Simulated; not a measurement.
**InP (F-43m): a band-gap study from PBE to G0W0 at the band limit**

The study climbs from cheap functionals to G0W0 on InP (F-43m) and then asks what each convergence step is worth.

Method: density functionals, hybrids, G0W0, plane waves, PAW.

Most raw output is cut from this account.

In doubt: masses and optical values from hybrid runs of this build are listed as unsure (step 13), which bears on the screening that GW takes from such a start.

### 1. The starting structure

It takes space group F-43m (No. 216, cubic). Conventional cell: a = 5.869 Å, b = 5.869 Å, c = 5.869 Å, α = 90.00°, β = 90.00°, γ = 90.00°. In has 4 P at 2.54 Å nearest. Nearest to P lie 4 In at 2.54 Å. Farther neighbours are not listed.

The cell and positions come from the Crystallography Open Database and are kept as given unless a step says otherwise.

### 2. PBE bands

Levels along a band path, at the cheap level, show where the edges lie and whether the meshes to come will hold them.

This step: DFT, PBE, plane waves, PAW; PAW set soft_1.

Input file input.yaml:

```yaml
crystal:
  lattice:
    - [0.0, 2.93435, 2.93435]
    - [2.93435, 0.0, 2.93435]
    - [2.93435, 2.93435, 0.0]
  atoms:
    - { symbol: In, position: [0.0, 0.0, 0.0] }
    - { symbol: P, position: [0.25, 0.25, 0.25] }
kpoints:
  mp_grid: { grid: [8, 8, 8] }
  band_path:
    path:
      - [[0.0, 0.0, 0.0], [-0.5, -0.5, 0.0], [-0.375, -0.375, 0.25]]
      - [[-0.375, 0.0, 0.375], [0.0, 0.0, 0.0], [0.0, 0.0, 0.5], [-0.5, -0.25, 0.25], [-0.5, -0.5, 0.0]]
    npoints: 10
hamiltonian:
  xc: pbe
  pseudopotentials: { kind: paw, paw: { folder: soft_1 } }
scf:
  occupations: { method: fermi_dirac, width: 0.02 }
  n_extra_bands: 4
output:
  eigenvalues: true
  write_density: true
  write_potential: true
  elf: true
  volumetric_format: npy
```

Launch:

```sh
> dft run input.yaml --threads 3 --pin off --max-ram 92160MiB --backend cuda --events-out ev --progress --plain --runs-dir out --devices 1 --max-vram 13GiB
```

Run time: 6.4 s. Hardware: 1 × NVIDIA H100 80GB HBM3 (shared by 6 runs) with 3 threads of AMD EPYC 7R13 (Zen 3), shared host; peak memory 0.9 GiB; 3.6 s of CPU time.

Numbers from this step:

| Quantity | Value |
| --- | --- |
| filled bands | 9 |
| gap | 0.6922 eV |
| valence top at | Γ |
| conduction bottom at | Γ |
| least direct gap | 0.6922 eV |

The gap is direct, at Γ.

The electronic bands at the labelled points (eV, zero at the top of the highest nominally filled band):

```csv
point,band 6,band 7,band 8,band 9,band 10,band 11,band 12,band 13
Γ,-11.49,0.00,0.00,0.00,0.69,4.09,4.09,4.09
halfway,-10.60,-3.33,-1.40,-1.40,2.49,3.12,6.37,6.37
X,-9.13,-5.73,-2.31,-2.31,1.77,2.27,9.18,9.56
halfway,-9.11,-5.69,-2.73,-2.21,2.05,2.87,8.37,8.68
U,-9.14,-5.59,-3.28,-1.93,2.36,4.38,7.49,7.52
jump to K,-9.14,-5.59,-3.28,-1.93,2.36,4.38,7.49,7.52
halfway,-10.51,-3.79,-1.99,-0.57,2.82,4.68,4.99,5.21
Γ,-11.49,0.00,0.00,0.00,0.69,4.09,4.09,4.09
halfway,-10.82,-3.43,-0.55,-0.55,1.79,4.79,4.79,5.31
L,-9.78,-5.71,-0.97,-0.97,1.49,4.81,4.81,7.10
halfway,-9.46,-5.52,-2.68,-1.62,3.16,4.18,5.87,7.21
W,-9.05,-5.58,-2.93,-2.89,4.29,4.36,5.56,6.20
halfway,-9.09,-5.66,-2.64,-2.63,2.69,3.10,7.64,7.72
X,-9.13,-5.73,-2.31,-2.31,1.77,2.27,9.18,9.56
```

Valence density in the ac plane of a cell with a along [110], b along [-110] and c along [001] of the cube at fractional y = 0.000, with atoms of In and P within 0.2 Å of it. It is the smooth field of the valence electrons, not physical close to the nuclei.

Ten steps, logarithmic in the rise over the least value, from '0' (0.01 × 1e0 e/Å³) to '9' (9.50 × 1e0 e/Å³), each cell a mean:
```
98532222358997432223479
76434444346775334443357
43344444433433344444333
12344224432122343134322
01234334321011343234311
00134443210001234443210
00123332110000123332100
00011221100000012211000
00000110000000000100000
00000000000000000000000
00000000000000000000000
11000000001110000000001
22100000012221100000112
54210000124553100000235
87421001247886310001368
98521111258997421112479
```
Columns run along a (8.3 Å), rows up along c (5.9 Å), edges of the conventional cell, whose origin can differ from the input's. Atoms in or near the plane, at fractional coordinates: In at (0.50, 0.00), In at (0.00, 0.00), P at (0.75, 0.75), P at (0.25, 0.75).

Electrostatic potential energy in the ac plane of a cell with a along [110], b along [-110] and c along [001] of the cube at fractional y = 0.000, with atoms of In and P within 0.2 Å of it. With pseudopotentials it is smooth inside the atoms' cores, unlike the true potential.

Values in eV, 9 rows by 16 columns, each cell a mean:
```
-29 -17   3   3   2   4  -9 -28 -29 -17   3   3   2   4  -9 -28
 -4   3  -4 -31 -35 -13   4  -2  -4   3  -4 -31 -35 -13   4  -2
 10   8  -6 -36 -39 -18   6   9  10   8  -6 -36 -39 -18   6   9
 11  10   7  -3  -6   4  10  11  11  10   7  -3  -6   4  10  11
 11  11  11  10  10  10  11  11  11  11  11  10  10  10  11  11
 11  11  11  11  10  11  11  11  11  11  11  11  10  11  11  11
  8   9  10  11  11  10  10   9   8   9  10  11  11  10  10   9
-12  -1   8  10  10   9   3  -9 -12  -1   8  10  10   9   3  -9
-30 -21   3   9  10   7 -13 -30 -30 -21   3   9  10   7 -13 -30
```
Columns run along a (8.3 Å; values clipped at the 3rd and 97th percentile), rows up along c (5.9 Å), edges of the conventional cell, whose origin can differ from the input's. Atoms in or near the plane, at fractional coordinates: In at (0.50, 0.00), In at (0.00, 0.00), P at (0.75, 0.75), P at (0.25, 0.75).

### 3. LDA

Another semilocal functional, at almost no cost, to see the spread among them.

This step: DFT, LDA, plane waves, PAW; PAW set soft_1.

Input file input.yaml:

```yaml
crystal:
  lattice:
    - [0.0, 2.93435, 2.93435]
    - [2.93435, 0.0, 2.93435]
    - [2.93435, 2.93435, 0.0]
  atoms:
    - { symbol: In, position: [0.0, 0.0, 0.0] }
    - { symbol: P, position: [0.25, 0.25, 0.25] }
kpoints:
  mp_grid: { grid: [8, 8, 8] }
  band_path:
    path:
      - [0.0, 0.0, 0.0]
      - [-0.5, -0.5, 0.0]
      - [-0.375, -0.375, 0.25]
      - [-0.375, 0.0, 0.375]
      - [0.0, 0.0, 0.5]
      - [-0.5, -0.25, 0.25]
    npoints: 1
hamiltonian:
  xc: lda
  pseudopotentials: { kind: paw, paw: { folder: soft_1 }, xc_functional: pbe }
scf:
  occupations: { method: fixed }
  n_extra_bands: 4
output:
  eigenvalues: true
```

It took 5.5 s on 1 × NVIDIA H100 80GB HBM3 (shared by 6 runs) with 3 threads; peak memory 0.85 GiB; 3.2 s of CPU time.

This step gave:

- gap: 0.4579 eV
- valence top at: Γ
- conduction bottom at: Γ
- least direct gap: 0.4579 eV

The gap stands −0.23 eV against PBE.

### 4. PBE+SOC

Spin-orbit coupling can split or shift the edges; a non-collinear run measures by how much.

This step: DFT, PBE with spin-orbit coupling, plane waves, PAW; PAW set soft_1.

input.yaml, the sections that differ from step 3:

```yaml
hamiltonian:
  xc: pbe
  pseudopotentials: { kind: paw_fr, paw: { folder: soft_1 } }
scf:
  occupations: { method: fermi_dirac, width: 0.02 }
  n_extra_bands: 8
magnetization:
  noncollinear: true
  spin_orbit: true
# crystal, kpoints, output: as in step 3
```

The job ended after 7.7 s (1 × NVIDIA H100 80GB HBM3 (shared by 6 runs) with 3 threads; peak memory 0.89 GiB).

This step gave:

- gap: 0.6643 eV
- valence top at: Γ
- conduction bottom at: Γ
- least direct gap: 0.6643 eV

The gap stands −0.03 eV against PBE.

### 5. r2SCAN

r2SCAN sits between gradient functionals and hybrids in what it does to gaps, at little more than semilocal cost.

This step: DFT, r2SCAN, plane waves, PAW; PAW set soft_1.

input.yaml, the sections that differ from step 4:

```yaml
hamiltonian:
  xc: r2scan
  pseudopotentials: { kind: paw, paw: { folder: soft_1 } }
scf:
  occupations: { method: fixed }
  n_extra_bands: 4
# crystal, kpoints, output: as in step 4
# magnetization: removed
```

Wall time 7.5 s (1 × NVIDIA H100 80GB HBM3 (shared by 6 runs) with 3 threads); peak memory 0.94 GiB; 7.1 s of CPU time.

This step gave:

* gap: 1.138 eV
* valence top at: Γ
* conduction bottom at: Γ
* least direct gap: 1.138 eV

The gap stands +0.45 eV against PBE.

### 6. HSE06

HSE06 mixes in a quarter of exact exchange at short range. Exchange couples all pairs of k points, which makes a full band path dear, so levels are read on the mesh and at chosen points.

This step: DFT, HSE06, plane waves, PAW; PAW set soft_1.

input.yaml, as its differences from that of step 5:

```diff
@@ -9,3 +9,3 @@
 kpoints:
-  mp_grid: { grid: [8, 8, 8] }
+  mp_grid: { grid: [4, 4, 4] }
   band_path:
@@ -20,3 +20,3 @@
 hamiltonian:
-  xc: r2scan
+  xc: hse06
   pseudopotentials: { kind: paw, paw: { folder: soft_1 } }
```

Wall time 12 s (1 × NVIDIA H100 80GB HBM3 (shared by 6 runs) with 3 threads); peak memory 1 GiB; 10 s of CPU time.

This step gave:

- gap: 1.509 eV
- valence top at: Γ
- conduction bottom at: Γ
- least direct gap: 1.509 eV

The gap stands +0.82 eV against PBE.

### 7. PBE0

PBE0 differs from HSE06 by long-range exchange, so the pair shows what that tail is worth.

This step: DFT, PBE0, plane waves, PAW; PAW set soft_1.

input.yaml, as its differences from that of step 6:

```diff
@@ -20,3 +20,3 @@
 hamiltonian:
-  xc: hse06
+  xc: pbe0
   pseudopotentials: { kind: paw, paw: { folder: soft_1 } }
```

Run time: 13 s. Hardware: 1 × NVIDIA H100 80GB HBM3 (shared by 6 runs) with 3 threads; peak memory 1 GiB; 11 s of CPU time.

Numbers from this step:

| Property | Result |
| --- | --- |
| gap | 2.173 eV |
| valence top at | Γ |
| conduction bottom at | Γ |
| least direct gap | 2.173 eV |

The gap stands +1.48 eV against PBE.

### 8. DDH-PBE0

Here the share of exact exchange is set once to one over ε∞ of the semilocal ground state, the screening that GW applies at long range.

This step: DFT, dielectric-dependent PBE0 (fraction 1/eps_inf of PBE), plane waves, PAW; PAW set soft_1.

input.yaml, as its differences from that of step 7:

```diff
@@ -8,2 +8,3 @@
     - { symbol: P, position: [0.25, 0.25, 0.25] }
+  host: atoms
 kpoints:
@@ -20,3 +21,6 @@
 hamiltonian:
-  xc: pbe0
+  xc:
+    exchange: pbe
+    correlation: pbe
+    exx: { coeff: inverse_dielectric }
   pseudopotentials: { kind: paw, paw: { folder: soft_1 } }
```

The job ended after 16 s (1 × NVIDIA H100 80GB HBM3 (shared by 6 runs) with 3 threads; peak memory 1.1 GiB; 16 s of CPU time).

Numbers from this step:

| Quantity | Value |
| --- | --- |
| gap | 1.207 eV |
| valence top at | Γ |
| conduction bottom at | Γ |
| least direct gap | 1.207 eV |
| exact-exchange fraction | 0.09114 |

The gap stands +0.51 eV against PBE; the share of exchange is 0.091, one over an ε∞ of 11.0.

### 9. Dielectric tensor

ε∞ sets how strongly the crystal screens. Perturbation theory gives it with local fields and without a sum over empty bands.

This step: dielectric response by perturbation theory, PBE, plane waves, PAW; PAW set soft_1.

Input file input.yaml:

```yaml
crystal:
  lattice:
    - [0.0, 2.93435, 2.93435]
    - [2.93435, 0.0, 2.93435]
    - [2.93435, 2.93435, 0.0]
  atoms:
    - { symbol: In, position: [0.0, 0.0, 0.0] }
    - { symbol: P, position: [0.25, 0.25, 0.25] }
kpoints:
  mp_grid: { grid: [6, 6, 6] }
hamiltonian:
  xc: pbe
  pseudopotentials: { kind: paw, paw: { folder: soft_1 } }
scf:
  occupations: { method: fixed }
dielectric: {}
```

Run time: 15 s. Hardware: 1 × NVIDIA H100 80GB HBM3 (shared by 6 runs) with 3 threads; peak memory 1.1 GiB; 22 s of CPU time.

This step gave:

* stated error of ε∞: 0.033

One over ε∞ averages 0.09, well under the quarter of exact exchange in PBE0, which by this rule of thumb may open the gap too far, though a start with so narrow a gap overstates ε∞.

High-frequency dielectric tensor:

```
10.97  0.00  0.00
 0.00 10.97  0.00
 0.00  0.00 10.97
```

### 10. G0W0, 4×4×4 mesh, 53 empty bands, screening to 60 eV, PAW set soft_1 files

G0W0 replaces the xc potential by the self-energy, built once from these orbitals. Only a window of levels is corrected, while the sums run over the empty bands that the input names. This step takes PAW set soft_1 files.

This step: G0W0 on PBE, plane waves, PAW; PAW set soft_1.

input.yaml, the sections that differ from step 9:

```yaml
kpoints:
  mp_grid: { grid: [4, 4, 4] }
gw:
  n_empty_bands: 53
  ecut_chi: 60
  qp_bands: [v2, c2]
  qp_kpoints: band_edges
  screening: { model: contour_deformation }
# crystal, hamiltonian, scf: as in step 9
# dielectric: removed
```

It took 6.9 s on 1 × NVIDIA H100 80GB HBM3 (shared by 6 runs) with 3 threads; peak memory 0.99 GiB; 9.2 s of CPU time.

This step gave:

```yaml
bands_summed: 62
rpa_eps_infinity_on_this_mesh_eigenvalues: 47.32, 47.32, 47.32
plane_waves_in_the_screening_matrix: 59
g0w0_gap_on_the_mesh: 1.168 eV
k_of_the_valence_top: 0, 0, 0
k_of_the_conduction_bottom: 0, 0, 0
starting_gap_on_the_mesh: 0.6788 eV
least_direct_g0w0_gap_on_the_computed_points: 1.168 eV
```

The gap on the mesh goes from 0.68 eV to 1.17 eV, a correction of +0.49 eV. Between the two edge states, bare exchange in place of the xc potential would open the gap by 5.92 eV, and correlation takes back 5.43 eV.

### 11. G0W0, 4×4×4 mesh, 150 empty bands, screening to 120 eV, PAW set soft_1 files

Another rung: the empty bands reach about as high as the screening cutoff, so the two stay in balance.

input.yaml, as its differences from that of step 10:

```diff
@@ -16,4 +16,4 @@
 gw:
-  n_empty_bands: 53
-  ecut_chi: 60
+  n_empty_bands: 150
+  ecut_chi: 120
   qp_bands: [v2, c2]
```

Run time: 14 s. Hardware: 1 × NVIDIA H100 80GB HBM3 (shared by 6 runs) with 3 threads; peak memory 1 GiB; 18 s of CPU time.

Numbers from this step:

```yaml
bands_summed: 159
rpa_eps_infinity_on_this_mesh_eigenvalues: 47.15, 47.15, 47.15
plane_waves_in_the_screening_matrix: 169
g0w0_gap_on_the_mesh: 1.178 eV
k_of_the_valence_top: 0, 0, 0
k_of_the_conduction_bottom: 0, 0, 0
starting_gap_on_the_mesh: 0.6788 eV
least_direct_g0w0_gap_on_the_computed_points: 1.178 eV
```

Against the run with 4×4×4 mesh, 53 empty bands, screening to 60 eV, PAW set soft_1 files, the gap moves by +0.010 eV.

### 12. G0W0, 4×4×4 mesh, 324 empty bands, screening to 200 eV, PAW set soft_1 files

input.yaml, as its differences from that of step 11:

```diff
@@ -16,4 +16,4 @@
 gw:
-  n_empty_bands: 150
-  ecut_chi: 120
+  n_empty_bands: 324
+  ecut_chi: 200.0
   qp_bands: [v2, c2]
```

The job ended after 15 s (1 × NVIDIA H100 80GB HBM3 (shared by 6 runs) with 3 threads; peak memory 1.2 GiB).

This step gave:

| Property | Result |
| --- | --- |
| bands summed | 333 |
| RPA ε∞ on this mesh (eigenvalues) | 47.15, 47.15, 47.15 |
| plane waves in the screening matrix | 331 |
| q-points in the mesh | 64 |
| G0W0 gap on the mesh | 1.140 eV |
| k of the valence top | 0, 0, 0 |
| k of the conduction bottom | 0, 0, 0 |
| starting gap on the mesh | 0.6788 eV |
| Z at the valence top | 0.7325 |
| Z at the conduction bottom | 0.7526 |
| least direct G0W0 gap on the computed points | 1.140 eV |

Against the run with 4×4×4 mesh, 150 empty bands, screening to 120 eV, PAW set soft_1 files, the gap moves by −0.04 eV.

Limits: finite bands, cutoff and mesh; mesh may overstate the screening; no spin-orbit coupling; coarse k mesh. v1 is the top filled band, c1 the lowest empty one. Levels before and after the correction, in eV, zero at the valence-band top of each column:

```csv
,conduction bottom,valence top
Kohn-Sham,0.68,0.00
G0W0,1.14,0.00
```

```csv
,level,occupation,energy (eV)
Kohn-Sham,Γ v2-v1,2,0.000
Kohn-Sham,Γ c1,0,0.679
Kohn-Sham,Γ c2,0,4.058
G0W0,Γ v2-v1,2,0.000
G0W0,Γ c1,0,1.140
G0W0,Γ c2,0,4.598
```

The parts of the quasiparticle energy at the two band edges (eV; QP = start + Σx + Σc − Vxc):

```csv
run,edge,start,Σx,Σc,Vxc,Z,QP
62 bands,valence top,7.02,-16.90,1.76,-15.07,0.74,6.95
62 bands,conduction bottom,7.70,-9.98,-3.67,-14.07,0.76,8.12
159 bands,valence top,7.02,-16.90,1.42,-15.07,0.73,6.61
159 bands,conduction bottom,7.70,-9.98,-4.00,-14.07,0.75,7.79
333 bands,valence top,7.02,-16.90,1.30,-15.07,0.73,6.49
333 bands,conduction bottom,7.70,-9.98,-4.17,-14.07,0.75,7.63
```

### 13. G0W0@HSE06, 4×4×4 mesh, 150 empty bands, screening to 120 eV, PAW set soft_1 files

The same correction from a different start measures what one shot leaves open. Bands and cutoff differ from the step before, so it is read against an earlier run that matches them.

This step: G0W0 on HSE06, plane waves, PAW; PAW set soft_1.

input.yaml, as its differences from that of step 12:

```diff
@@ -11,3 +11,3 @@
 hamiltonian:
-  xc: pbe
+  xc: hse06
   pseudopotentials: { kind: paw, paw: { folder: soft_1 } }
@@ -16,4 +16,4 @@
 gw:
-  n_empty_bands: 324
-  ecut_chi: 200.0
+  n_empty_bands: 150
+  ecut_chi: 120
   qp_bands: [v2, c2]
```

It took 16 s on 1 × NVIDIA H100 80GB HBM3 (shared by 6 runs) with 3 threads; peak memory 1.1 GiB; 13 s of CPU time.

This step gave:

```yaml
bands_summed: 159
rpa_eps_infinity_on_this_mesh_eigenvalues: 13.67, 13.67, 13.67
plane_waves_in_the_screening_matrix: 169
g0w0_gap_on_the_mesh: 1.604 eV
k_of_the_valence_top: 0, 0, 0
k_of_the_conduction_bottom: 0, 0, 0
starting_gap_on_the_mesh: 1.509 eV
least_direct_g0w0_gap_on_the_computed_points: 1.604 eV
```

Against the run with 4×4×4 mesh, 150 empty bands, screening to 120 eV, PAW set soft_1 files on PBE, the gap moves by +0.43 eV, while the start moved by +0.83 eV.

[end of part 1 of 2]

[Paths, hosts, dates, memory and timing lines, banners, echoed tables and standing remarks are left out of the program output.]

[Logs are printed without paths, hosts, clocks, repeated set-up lines and the standing remarks that a program may print on its own settings, such as how far it seeks lower states.]

[Runs of the session that timed out or met a known fault of the program may be left out.]

[Cells called generated may have been cut or substituted from an entry of the Crystallography Open Database or the Materials Project.]

[Hosts, paths, dates, database ids (printed as entryN), source tags and the programs' standing remarks are cut or masked in the printed files.]
